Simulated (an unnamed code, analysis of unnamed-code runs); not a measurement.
# Formation energy and levels of the vacancy V_O in Al2O3 (R-3c)

Charge states of V_O in Al2O3 (R-3c), set against the band edges. Model: a cell of 80 host atoms with 1 O taken out.

Program: the unnamed code. Level of theory: place-levels on PBE runs: charge-transition levels and formation energies with image-charge correction and potential alignment at the atomic sites; PAW set soft_1. Results are calculated unless marked as measured.

Experimental background.

“Multi-petahertz electron interference in Cr:Al2O3 solid-state material” (2018, pmc:5906618) quotes from earlier work for Al2O3, alpha (corundum) (high-purity reference sample): band gap (optical band gap of host from absorption) 8.7 eV [literature value quoted for a high-purity sample; optical absorption edge, temperature …].

## (1) Starting point

The cell holds 79 atoms: 32 Al and 47 O. Cell: a = 10.361 Å, b = 10.361 Å, c = 10.361 Å, α = 55.3°, β = 55.3°, γ = 55.3°. It derives from Al2O3 (space group R-3c). Nearest the centre at fractional (0.625, 0.278, 0.472): Al2 at 1.87 Å, Al41 at 1.87 Å, Al52 at 1.99 Å, Al53 at 1.99 Å, O79 at 2.55 Å, O16 at 2.55 Å, O18 at 2.65 Å, O57 at 2.65 Å.

Structure file:

```xyz
79
Lattice="4.8079 2.7758 8.7484 -4.8079 2.7758 8.7484 0.0000 -5.5517 8.7484" Properties=species:S:1:pos:R:3 pbc="T T T"
Al    0.0000    0.0000    8.5020
Al    0.0000    0.0000   11.1819
Al    0.0000    0.0000    1.9407
Al    0.0000    0.0000    4.6206
O     0.9320   -1.3879    5.4678
O     1.6680    0.1132    7.6549
O    -1.6680   -0.1132    5.4678
O     0.7360    1.5011    5.4678
O    -0.7360   -1.5011    7.6549
O    -0.9320    1.3879    7.6549
Al    0.0000   -2.7758   12.8762
Al    0.0000   -2.7758   15.5562
Al    0.0000   -2.7758    6.3149
Al    0.0000   -2.7758    8.9948
O     0.9320   -4.1637    9.8420
O     1.6680   -2.6626   12.0291
O    -1.6680   -2.8890    9.8420
O     0.7360   -1.2747    9.8420
O    -0.7360   -4.2769   12.0291
O    -0.9320   -1.3879   12.0291
Al   -2.4039    1.3879   12.8762
Al   -2.4039    1.3879   15.5562
Al   -2.4039    1.3879    6.3149
Al   -2.4039    1.3879    8.9948
O    -1.4719    0.0000    9.8420
O    -0.7360    1.5011   12.0291
O    -4.0719    1.2747    9.8420
O    -1.6680    2.8890    9.8420
O    -3.1399   -0.1132   12.0291
O    -3.3360    2.7758   12.0291
Al   -2.4039   -1.3879   17.2504
Al   -2.4039   -1.3879   19.9304
Al   -2.4039   -1.3879   10.6891
Al   -2.4039   -1.3879   13.3691
O    -1.4719   -2.7758   14.2162
O    -0.7360   -1.2747   16.4033
O    -4.0719   -1.5011   14.2162
O    -1.6680    0.1132   14.2162
O    -3.1399   -2.8890   16.4033
O    -3.3360    0.0000   16.4033
Al    2.4039    1.3879   12.8762
Al    2.4039    1.3879   15.5562
Al    2.4039    1.3879    6.3149
Al    2.4039    1.3879    8.9948
O     3.3360    0.0000    9.8420
O     4.0719    1.5011   12.0291
O     0.7360    1.2747    9.8420
O     3.1399    2.8890    9.8420
O     1.4719    2.7758   12.0291
Al    2.4039   -1.3879   17.2504
Al    2.4039   -1.3879   19.9304
Al    2.4039   -1.3879   10.6891
Al    2.4039   -1.3879   13.3691
O     3.3360   -2.7758   14.2162
O     4.0719   -1.2747   16.4033
O     0.7360   -1.5011   14.2162
O     3.1399    0.1132   14.2162
O     1.6680   -2.8890   16.4033
O     1.4719    0.0000   16.4033
Al    0.0000    2.7758   17.2504
Al    0.0000    2.7758   19.9304
Al    0.0000    2.7758   10.6891
Al    0.0000    2.7758   13.3691
O     0.9320    1.3879   14.2162
O     1.6680    2.8890   16.4033
O    -1.6680    2.6626   14.2162
O     0.7360    4.2769   14.2162
O    -0.7360    1.2747   16.4033
O    -0.9320    4.1637   16.4033
Al    0.0000    0.0000   21.6246
Al    0.0000    0.0000   24.3046
Al    0.0000    0.0000   15.0633
Al    0.0000    0.0000   17.7433
O     0.9320   -1.3879   18.5904
O     1.6680    0.1132   20.7775
O    -1.6680   -0.1132   18.5904
O     0.7360    1.5011   18.5904
O    -0.7360   -1.5011   20.7775
O    -0.9320    1.3879   20.7775
```

The host's dielectric constants go in as inputs: (3.29, 3.29, 3.26) for the electrons alone, (9.66, 9.66, 11.75) with the ions, from a response run on this crystal (DFPT, PBEsol) at that run's own cell.

The cell's shortest repeat is 9.6 Å.

## (2) Charge states

A transition level is the Fermi level at which two charge states cost the same, so each charge needs its own total energy, at its own relaxed structure.

Random displacements of about 0.05 Å break the site symmetry at the start, so that the relaxation can reach a distorted minimum if there is one. Forces are taken at the zone centre alone. The cell holds 1 electron fewer than the neutral one, with a uniform background that keeps it neutral on the whole. The electron count is odd, so at least one spin is unpaired; this run locks the moment at 1 μB.

The sampling was tested on the host first: at the k-points planned (1x1x1 Gamma-centred) its energy lies 0.006 eV an atom from the dense-mesh value, under the bound of 0.02 eV set for this test; that bounds the host's error, not the defect's.

One of the inputs; charge, spin and start change from state to state.

Contents of qp1_M1.relax_smeared/input.yaml:

```yaml
crystal:
  lattice:
    - [2.40394176, 1.38791642, 4.3742071]
    - [-2.40394176, 1.38791642, 4.3742071]
    - [0.0, -2.77583285, 4.3742071]
  atoms:
    - { symbol: Al, position: [0.64788771, 0.64788771, 0.64788771] }
    - { symbol: Al, position: [0.85211229, 0.85211229, 0.85211229] }
    - { symbol: Al, position: [0.14788771, 0.14788771, 0.14788771] }
    - { symbol: Al, position: [0.35211229, 0.35211229, 0.35211229] }
    - { symbol: O, position: [0.44385086, 0.05614914, 0.75] }
    - { symbol: O, position: [0.94385086, 0.25, 0.55614914] }
    - { symbol: O, position: [0.05614914, 0.75, 0.44385086] }
    - { symbol: O, position: [0.75, 0.44385086, 0.05614914] }
    - { symbol: O, position: [0.25, 0.55614914, 0.94385086] }
    - { symbol: O, position: [0.55614914, 0.94385086, 0.25] }
  supercell: [2, 2, 2]
  defects: [{ vacancy: 48 }]
total_charge: 1
basis:
  ecutwfc: 420
  xc_grid: 2
hamiltonian:
  xc: pbe
  pseudopotentials: { kind: paw, paw: { folder: soft_1 } }
kpoints:
  mp_grid: { grid: [1, 1, 1] }
magnetization:
  spin_polarized: true
  initial_magnetization: 1
  spin_locking: { lock_magnetization: hard }
scf:
  occupations: { method: fermi_dirac, width: 0.01 }
  max_iter: 60
output:
  forces: true
  charged_corrections: { epsilon: [3.29, 3.29, 3.26], static_epsilon: [9.66, 9.66, 11.75] }
relax:
  f_tol: 0.01
  max_steps: 80
  random_displacement: { amplitude: 0.05, seed: 6126 }
checkpoint:
  write: "../qp1_M1.relax_smeared.run"
  compress: false
  write_wavefunctions: true
  write_every: 100000
```

Started as:

```
$ dft run input.yaml --threads 4 --pin off --max-ram 11304MiB --backend cpu --events-out ev --progress --plain --runs-dir out
```

The run of this state that the levels use, under PBE:

Contents of qp1_M1.point/input.yaml:

```yaml
crystal:
  checkpoint: "../qp1_M1.relax_smeared.run"
  host: checkpoint
total_charge: 1
basis:
  ecutwfc: 420
  xc_grid: 2
hamiltonian:
  xc: pbe
  pseudopotentials: { kind: paw, paw: { folder: soft_1 } }
kpoints:
  mp_grid: { grid: [1, 1, 1] }
magnetization:
  spin_polarized: true
  initial_magnetization: 1
  spin_locking: { lock_magnetization: hard }
scf:
  occupations: { method: fermi_dirac, width: 0.01 }
  max_iter: 60
output:
  forces: true
  eigenvalues: true
  charged_corrections:
    epsilon: [3.29, 3.29, 3.26]
    static_epsilon: [9.66, 9.66, 11.75]
    defect_position: [0.625, 0.278075, 0.471925]
  eigenstates: { localisation: true }
  populations: true
  efg: {}
checkpoint:
  read: "../qp1_M1.relax_smeared.run"
  write: "../qp1_M1.point.run"
  compress: false
  write_wavefunctions: false
  write_every: 100000
```

Relaxations under PBE at the zone centre alone; times on 4 threads of Arm Neoverse V2, shared host:

| charge | moment (μB) | occupations | outcome | steps | largest displacement against the far atoms (Å) | time |
| --- | --- | --- | --- | --- | --- | --- |
| 0 | 0 | fermi-dirac | converged | 6 | 0.09 | 21 s |
| +1 | 1 | fermi-dirac | converged | 5 | 0.12 | 36 s |
| +2 | 0 | fermi-dirac | converged | 6 | 0.30 | 21 s |

Single points under PBE at the zone centre alone; times on 4 threads of Arm Neoverse V2, shared host:

| charge | moment (μB) | occupations | outcome | time |
| --- | --- | --- | --- | --- |
| 0 | 0 | fermi-dirac | converged | 3.8 s |
| +1 | 1 | fermi-dirac | converged | 13 s |
| +2 | 0 | fermi-dirac | converged | 3.9 s |

Distances (Å) from the ideal centre to the nearest atoms after relaxation with PBE:

| charge | moment (μB) | 1. | 2. | 3. | 4. | 5. | 6. |
| --- | --- | --- | --- | --- | --- | --- | --- |
| 0 | 0 | Al 1.78 | Al 1.79 | Al 2.00 | Al 2.01 | O 2.53 | O 2.53 |
| +1 | 1 | Al 2.00 | Al 2.00 | Al 2.09 | Al 2.09 | O 2.48 | O 2.48 |
| +2 | 0 | Al 2.17 | Al 2.18 | Al 2.18 | Al 2.18 | O 2.44 | O 2.45 |

## (3) Placing the levels, PBE

A charged cell interacts with its images and the background, and its potential has another zero than the host's. place-levels removes the first by a point-charge model, screened by the static dielectric constant since the ions have relaxed around the charge, and the second by comparing potentials at atoms far from the defect.

The host is a run of the defect-free crystal in the same cutoffs, grids and k-points, so that basis and sampling errors cancel in part in the differences. The host is run in a cell of 10 atoms on a matching mesh. Its band edges are searched through the zone by a band path, so the gap is smaller than, or equal to, that on the mesh. Chemical potentials are energies per atom of O (O2 molecule), run with the same functional and cutoff.

Contents of levels.point.yaml:

```yaml
host:
  run: host.point.run
states: [q0.point.run, qp1_M1.point.run, qp2.point.run]
geometry_from:
  q0.point.run: q0.relax_smeared.run
  qp1_M1.point.run: qp1_M1.relax_smeared.run
  qp2.point.run: qp2.relax_smeared.run
  host.point.run: host.relax.run
chemical_potentials:
  O:
    energy: -564.975157
    dataset: <sha256 of the dataset>
epsilon: [3.29, 3.29, 3.26]
static_epsilon: [9.66, 9.66, 11.75]
vertical:
  - { from: qp1_M1.point.run, to: qp1_M1.point_neutral.run }
  - { from: qp2.point.run, to: qp2.point_neutral.run }
```

Started as:

```
$ dft place-levels levels.point.yaml -- --threads 4 --pin off --max-ram 11304MiB
```

Numbers of over 12 decimals in the logs are rounded to 6 here.

Output:

```text
[... repeated set-up lines and file paths are left out, and long positions are rounded to six places ...]
(+2/+1) 2.244 eV above the valence edge, 3.607 eV under the conduction edge
(+1/0) 2.729 eV above the valence edge, 3.121 eV under the conduction edge
formation energy of charge +2: +1.546 eV with the Fermi level at the valence edge
formation energy of charge +1: +3.790 eV with the Fermi level at the valence edge
formation energy of charge 0: +6.519 eV with the Fermi level at the valence edge
vertical +1 to 0: no energy, since no alignment is typed
  the change from vertical[0].from (qp1_M1.point.run) to vertical[0].to (qp1_M1.point_neutral.run): by its potential at epsilon [3.29, 3.29, 3.26] it stands at 0.625 0.281 0.468, with an rms radius of about 2.0 Å (1.2 1.1 1.1 Å across the planes of the cell's [...]
vertical +2 to 0: no energy, since no alignment is typed
  the change from vertical[1].from (qp2.point.run) to vertical[1].to (qp2.point_neutral.run): by its potential at epsilon [3.29, 3.29, 3.26] it stands at 0.624 0.284 0.467, with an rms radius of about 2.4 Å (1.4 1.4 1.4 Å across the planes of the cell's [...]
  edges by pbe, gap 5.851 eV; the host is sampled to repeats of 9.62 Å
  the defect's cells are sampled to repeats of 9.62 Å, like sampling
  charge +2: -44004.9644 eV with its correction of +0.597 eV, at epsilon [9.66, 9.66, 11.75], aligned at sites: -0.1554 eV, mean over 29 atomic sites at or beyond 4.81 Å from the host's site at [0.6250, 0.2782, 0.4718] by the defect at [0.6250, 0.2781, [...]
  charge +1: -43995.3816 eV with its correction of +0.090 eV, at epsilon [9.66, 9.66, 11.75], aligned at sites: -0.1372 eV, mean over 29 atomic sites at or beyond 4.81 Å from the host's site at [0.6250, 0.2782, 0.4718] by the defect at [0.6250, 0.2781, [...]
  charge 0: +0.000 eV for its dipole among its images, +0.002 omitted
  of states[2] (qp2.point.run): it parts from the run at its places by a charge that spreads by about 1.4 Å along one vector (1.4 Å or more is wide), by its potential at epsilon [3.29, 3.29, 3.26], taken for that of held ions (one typed too small widens it), [...]
  of states[1] (qp1_M1.point.run): its only k-point is the zone centre, where a defect's energies can be off by tenths of an eV or more: see "From the zone centre to a mesh" in the quickstart; stability_check_not_made
  of states[0] (q0.point.run): its only k-point is the zone centre, where a defect's energies can be off by tenths of an eV or more: see "From the zone centre to a mesh" in the quickstart
  of vertical[0].from (qp1_M1.point.run): its only k-point is the zone centre, where a defect's energies can be off by tenths of an eV or more: see "From the zone centre to a mesh" in the quickstart; stability_check_not_made
  of vertical[0].to (qp1_M1.point_neutral.run): its only k-point is the zone centre, where a defect's energies can be off by tenths of an eV or more: see "From the zone centre to a mesh" in the quickstart
  of vertical[1].from (qp2.point.run): its only k-point is the zone centre, where a defect's energies can be off by tenths of an eV or more: see "From the zone centre to a mesh" in the quickstart; [...]
  of vertical[1].to (qp2.point_neutral.run): its only k-point is the zone centre, where a defect's energies can be off by tenths of an eV or more: see "From the zone centre to a mesh" in the quickstart; [...]
```

Elapsed: 0.26 s, on 4 threads of Arm Neoverse V2, shared host.

Levels between the charges placed, in eV above the valence top:

|  | gap (eV) | (+2/+1) | (+1/0) |
| --- | --- | --- | --- |
| PBE | 5.85 | 2.24 | 2.73 |

Corrections by state:

| charge | moment (μB) | image terms and alignment (eV) | band filling (eV) | ε used | over the lowest of its charge, as the program ranks them, band filling apart (eV) |
| --- | --- | --- | --- | --- | --- |
| +2 | 0.0 | 0.597 | - | principal values (9.66, 9.66, 11.75) | 0.000 |
| +1 | 1.0 | 0.090 | - | principal values (9.66, 9.66, 11.75) | 0.000 |
| 0 | 0.0 | 0.000 | - | - | 0.000 |

The charged structures listed were also run neutral, and place-levels reads from each pair, by the potential or the spins, how wide the charge is by which they differ; that can be the carrier of either run.

| charge | rms radius (Å) | spread where it is widest against the cell (Å) | wide from (Å) | reading |
| --- | --- | --- | --- | --- |
| +2 | 2.4 | 1.43 | 1.37 | wide |
| +1 | 2.0 | 1.15 | 1.37 | narrow |

The neutral runs of these pairs need not share the spin of the lowest neutral state, and very wide values only mean spread over the cell.

From the program's caveats on the states, each cut to its opening words:

- charge +2: it parts from the run at its places by a charge that spreads by about 1.4 Å along one vector (1.4 Å or more is wide), by its potential at epsilon [3.29, 3.29, [...]
- charge +2, +1 (1 μB), 0: its only k-point is the zone centre, where a defect's energies can be off by tenths of an eV or more
- charge +2: its displacements don't fall off away from the defect: farther atoms stand 0.017 Å off the host's places
- charge +1 (1 μB): flagged: stability check not made

The host's formation energy from the elements is -2.977 eV per atom; it sets how far the chemical potentials can move.

Limit set by the element alone; other compounds of these elements are not counted. Chemical potentials from the elements' reference states: Al 0.00 eV, O -4.96 eV. Formation energy by charge state (Al-rich; gap 5.85 eV):

| charge | at valence top (eV) | at conduction bottom (eV) | correction included (eV) |
| --- | --- | --- | --- |
| +2 | -3.42 | 8.29 | 0.60 |
| +1 | -1.17 | 4.68 | 0.09 |
| 0 | 1.56 | 1.56 | 0.00 |

```tsv
Fermi level (eV)	lowest formation energy (eV)
0.00	-3.42
0.53	-2.35
1.06	-1.29
1.59	-0.23
2.13	0.84
2.66	1.49
3.19	1.56
3.72	1.56
4.26	1.56
4.79	1.56
5.32	1.56
5.85	1.56
```

Limit set by the element alone; other compounds of these elements are not counted. Chemical potentials from the elements' reference states: O 0.00 eV, Al -7.44 eV. Formation energies (O-rich), with the Fermi level at the valence top and at the conduction bottom (gap 5.85 eV):

| charge | at valence top (eV) | at conduction bottom (eV) | correction included (eV) |
| --- | --- | --- | --- |
| +2 | 1.55 | 13.25 | 0.60 |
| +1 | 3.79 | 9.64 | 0.09 |
| 0 | 6.52 | 6.52 | 0.00 |

```
Fermi level (eV)  lowest formation energy (eV)
            0.00                          1.55
            0.53                          2.61
            1.06                          3.67
            1.59                          4.73
            2.13                          5.80
            2.66                          6.45
            3.19                          6.52
            3.72                          6.52
            4.26                          6.52
            4.79                          6.52
            5.32                          6.52
            5.85                          6.52
```

## (4) Summary of results

```
gap of the host                                                          : 5.85 eV (PBE)
level (plus 2/plus 1)                                                    : 2.24 eV above the valence top
level (plus 1/0)                                                         : 2.73 eV above the valence top
lowest of the charges placed, just above the valence top (0.02 eV)       : +2
lowest of the charges placed, just below the conduction bottom (0.02 eV) : 0
lowest formation energy at mid-gap of the charges run, Al-rich           : 1.56 eV
lowest formation energy at mid-gap of the charges run, O-rich            : 6.52 eV
```

In words: Of the charges placed (0, +1 and +2), the lowest changes at 2.24 eV (+2/+1) and 2.73 eV (+1/0) above the valence top, in a gap of 5.85 eV. Charges above +2 and below 0 were not placed, so these runs say nothing of levels that involve them. States placed: +2 at 0 μB; +1 at 1 μB; 0 at 0 μB. Other spin states or structures, where not listed, weren't placed. What this leaves open: sampling at the zone centre alone can move energies of charged and open-shell states by tenths of an eV or more in cells of this size; PBE makes the gap too small and tends to spread out bound carriers; where a gas molecule sets a chemical potential or the host's formation energy, its binding is uncorrected.

Computed beside measured:

| quantity | measured | PBE |
| --- | --- | --- |
| band gap (least gap of the host; the measured gap is an optical one, which needn't be the least gap) (eV) | 8.7 | 5.85 (-2.85 eV) |

Measured values from pmc:5906618 (2018).

Verdict: The band gap is off by -2.85 eV: a clear miss. Local and semilocal functionals usually give gaps below the measured ones. An optical gap can lie under the band gap by the exciton's binding. Zero-point and thermal motion shift the measured gap.

[Logs are printed without paths, hosts, clocks, repeated set-up lines and the standing remarks that a program may print on its own settings, such as how far it seeks lower states.]

[Hosts, paths, dates, database ids (printed as entryN), source tags and the programs' standing remarks are cut or masked in the printed files.]

[Where a table of states has a column of steps, it counts the stored structures, which are thinned; the runs took as many ionic steps or more.]

[A defect's name tells the site on which it was built; relaxed atoms can leave that site.]

[For some hosts the program warned that the k-mesh of the response run may be too coarse for force constants and the static dielectric constant; such warnings are not shown here.]
